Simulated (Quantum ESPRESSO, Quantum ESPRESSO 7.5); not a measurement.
**V(110) under a row of overlayers**

Which overlayers raise and which lower the work function of V(110), and does electronegativity predict it?

Calculated with Quantum ESPRESSO 7.5; plane-wave DFT, PBEsol, GBRV ultrasoft pseudopotentials (geometry by pw.x at PBE, GBRV ultrasoft).

**Measured values to reproduce.**

For V (polycrystalline sample, no single face), “Anisotropic work function of elemental crystals” (2019, arxiv:1902.07811) quotes earlier work: work function, loosely compared (polycrystalline sample, no single face) 4.3 eV.

### 1. Starting point

The cell holds 5 atoms: 5 V. Cell: a = 2.615 Å, b = 2.615 Å, c = 24.542 Å, α = 90.0°, β = 90.0°, γ = 70.5°. It derives from V. Vacuum lies along c.

This is the clean slab. Each overlayer is one atom a surface cell, set on the long-bridge site and held there by symmetry.

This run has no spin polarisation, although V can carry a moment. A spin-polarised state was not tried and may lie lower.

### 2. Relaxation with pw.x, clean face, with nosym = False

A first try, with the settings that serve most slabs.

Input file clean.relax.try.in:

```
&control
  prefix = 'clean.relax'
  outdir = './out'
  pseudo_dir = './pseudo'
  nstep = 40
  forc_conv_thr = 0.001
  calculation = 'relax'
/
&system
  ibrav = 0
  nat = 5
  ntyp = 1
  ecutwfc = 40
  ecutrho = 200
  occupations = 'smearing'
  smearing = 'mv'
  degauss = 0.02
/
&electrons
  conv_thr = 1e-07
  mixing_beta = 0.4
  electron_maxstep = 120
  mixing_mode = 'local-TF'
/
&ions
/
ATOMIC_SPECIES
  V   50.9415  v_pbe_v1.4.uspp.F.UPF
CELL_PARAMETERS angstrom
  2.13546247918337 -1.51000000000000 0.00000000000000
  2.13546247918337 1.51000000000000 0.00000000000000
  0.00000000000000 0.00000000000000 24.54184991673349
ATOMIC_POSITIONS crystal
  V   0.000000000000 0.000000000000 0.325973796887 0 0 0
  V   0.500000000000 0.500000000000 0.412986898444 0 0 0
  V   0.000000000000 0.000000000000 0.500000000000 0 0 0
  V   0.500000000000 0.500000000000 0.587013101556
  V   0.000000000000 0.000000000000 0.674026203113
K_POINTS automatic
  12 12 1 0 0 0
```

Run with:

```console
$ OMP_NUM_THREADS=1 mpirun -n 4 pw.x -nk 4 -in clean.relax.try.in > clean.relax.try.out
```

Output:

```text
Program PWSCF v.7.5 starts
[citation notice left out]

     Parallel version (MPI & OpenMP), running on       4 processor cores
     Number of MPI processes:                 4
     Threads/MPI process:                     1

     MPI processes distributed on     1 nodes
[...]
Current dimensions of program PWSCF are:
     Max number of different atomic species (ntypx) = 10
     Max number of k-points (npk) =  40000
     Max angular momentum in pseudopotentials (lmaxx) =  4
     Message from routine setup:
     using ibrav=0 with symmetry is DISCOURAGED, use correct ibrav instead

     K-points division:     npool     =       4
     Subspace diagonalization in iterative solution of the eigenvalue problem:
     a serial algorithm will be used

     G-vector sticks info
     --------------------
     sticks:   dense  smooth     PW     G-vecs:    dense   smooth      PW
     Sum         367     283     99                50951    36277    7155

     Using Slab Decomposition

     bravais-lattice index     =            0
     lattice parameter (alat)  =       4.9424  a.u.
     unit-cell volume          =    1068.0775 (a.u.)^3
     number of atoms/cell      =            5
     number of atomic types    =            1
     number of electrons       =        65.00
     number of Kohn-Sham states=           40
     kinetic-energy cutoff     =      40.0000  Ry
     charge density cutoff     =     200.0000  Ry
     scf convergence threshold =      1.0E-07
     mixing beta               =       0.4000
     number of iterations used =            8  local-TF  mixing
     energy convergence thresh.=      1.0E-04
     force convergence thresh. =      1.0E-03
     Exchange-correlation=  SLA  PW   PBX  PBC
                           (   1   4   3   4   0   0   0)
     nstep                     =           40

[...]
PseudoPot. # 1 for V  read from file:
     ./pseudo/v_pbe_v1.4.uspp.F.UPF
     Pseudo is Ultrasoft + core correction, Zval = 13.0
     Generated by new atomic code, or converted to UPF format
     Using radial grid of  853 points,  6 beta functions with:
                l(1) =   0
                l(2) =   0
                l(3) =   1
                l(4) =   1
                l(5) =   2
                l(6) =   2
     Q(r) pseudized with  8 coefficients,  rinner =    1.100   1.100   1.100
                                                       1.100   1.100

     atomic species   valence    mass     pseudopotential
     V                13.00    50.94150     V ( 1.00)

      8 Sym. Ops., with inversion, found

   Cartesian axes

     site n.     atom                  positions (alat units)
         1        V      tau(   1) = (   0.0000000   0.0000000   3.0588094  )
[...]
negative rho (up, down):  8.059E-03 0.000E+00

[...]
total energy              =    -725.24780065 Ry
     estimated scf accuracy    <       0.69166372 Ry

[...]
iteration # 20     ecut=    40.00 Ry     beta= 0.40
[...]
negative rho (up, down):  8.940E-03 0.000E+00

[...]
total energy              =    -725.21957908 Ry
     estimated scf accuracy    <       0.00000021 Ry

     iteration # 21     ecut=    40.00 Ry     beta= 0.40
[...]
negative rho (up, down):  8.942E-03 0.000E+00

[...]
End of self-consistent calculation

          k = 0.0000 0.0000 0.0000 (  4497 PWs)   bands (ev):

   -59.3589 -59.3571 -59.2379 -59.1906 -59.1123 -33.4558 -33.3795 -33.1624
   -32.9249 -32.9212 -32.9153 -32.7969 -32.7399 -32.7399 -32.7144 -32.7002
   -32.6445 -32.6444 -32.6246 -32.5835  -1.7531  -0.9946   0.0909   0.9959
     1.3550   3.4644   3.6579   4.0180   4.2031   4.2043   4.4085   4.6545
     4.7614   4.8245   4.9555   5.0769   5.6053   5.6754   6.4382   6.4453

[...]
the Fermi energy is     4.5103 ev

!    total energy              =    -725.21957909 Ry
     estimated scf accuracy    <          4.9E-09 Ry
     smearing contrib. (-TS)   =       0.00214441 Ry
     internal energy E=F+TS    =    -725.22172350 Ry

     The total energy is F=E-TS. E is the sum of the following terms:
     one-electron contribution =   -6044.52065913 Ry
     hartree contribution      =    3023.96751899 Ry
     xc contribution           =     -97.91642430 Ry
     ewald contribution        =    2393.24784094 Ry

     convergence has been achieved in  21 iterations

     negative rho (up, down):  8.942E-03 0.000E+00

     Forces acting on atoms (cartesian axes, Ry/au):

     atom    1 type  1   force =     0.00000000    0.00000000    0.02292429
     atom    2 type  1   force =     0.00000000    0.00000000   -0.01305395
     atom    3 type  1   force =     0.00000000    0.00000000    0.00000000
     atom    4 type  1   force =     0.00000000    0.00000000    0.01305395
     atom    5 type  1   force =     0.00000000    0.00000000   -0.02292429

     Total force =     0.026380     Total SCF correction =     0.000218

     BFGS Geometry Optimization
     Energy error            =      8.6E-04 Ry
     Gradient error          =      2.3E-02 Ry/Bohr

     number of scf cycles    =   1
     number of bfgs steps    =   0

     energy             new  =    -725.2195790862 Ry

     new trust radius        =       0.0229242861 bohr
     new conv_thr            =       0.0000001000 Ry

ATOMIC_POSITIONS (crystal)
V                0.0000000000        0.0000000000        0.3259737969    0   0   0
V                0.5000000000        0.5000000000        0.4129868984    0   0   0
V                0.0000000000        0.0000000000        0.5000000000    0   0   0
V                0.5000000000        0.5000000000        0.5872945739
V                0.0000000000        0.0000000000        0.6735319042

 %%%%%%%%%%%%%%%%%%%%%%%%%%%%%%%%%%%%%%%%%%%%%%%%%%%%%%%%%%%%%%%%%%%%%%%%%%%%%%
     Error in routine checkallsym (1):
     some of the original symmetry operations not satisfied
 %%%%%%%%%%%%%%%%%%%%%%%%%%%%%%%%%%%%%%%%%%%%%%%%%%%%%%%%%%%%%%%%%%%%%%%%%%%%%%

     stopping ...
[the rest left out]
```

It took 60 s on 4 MPI ranks of Arm Neoverse V1, shared host; peak memory 0.56 GiB.

This try failed: “checkallsym (1): some of the original symmetry operations not satisfied”.

The message: “checkallsym (1): some of the original symmetry operations not satisfied”. The slab starts symmetric, and holding atoms on one side alone breaks that symmetry at the first step; without symmetry the check falls away, at the price of more k points.

(Part 1 of 11 ends here.)

[Logs are printed without paths, hosts, clocks, repeated set-up lines and the standing remarks that a program may print on its own settings, such as how far it seeks lower states.]

[Hosts, paths, dates, database ids (printed as entryN), source tags and the programs' standing remarks are cut or masked in the printed files.]

[Maps of the electrostatic potential energy from the unnamed code leave out the sawtooth potential of an applied field or a dipole correction, so their vacuum need not be flat; planar profiles and work functions include it.]
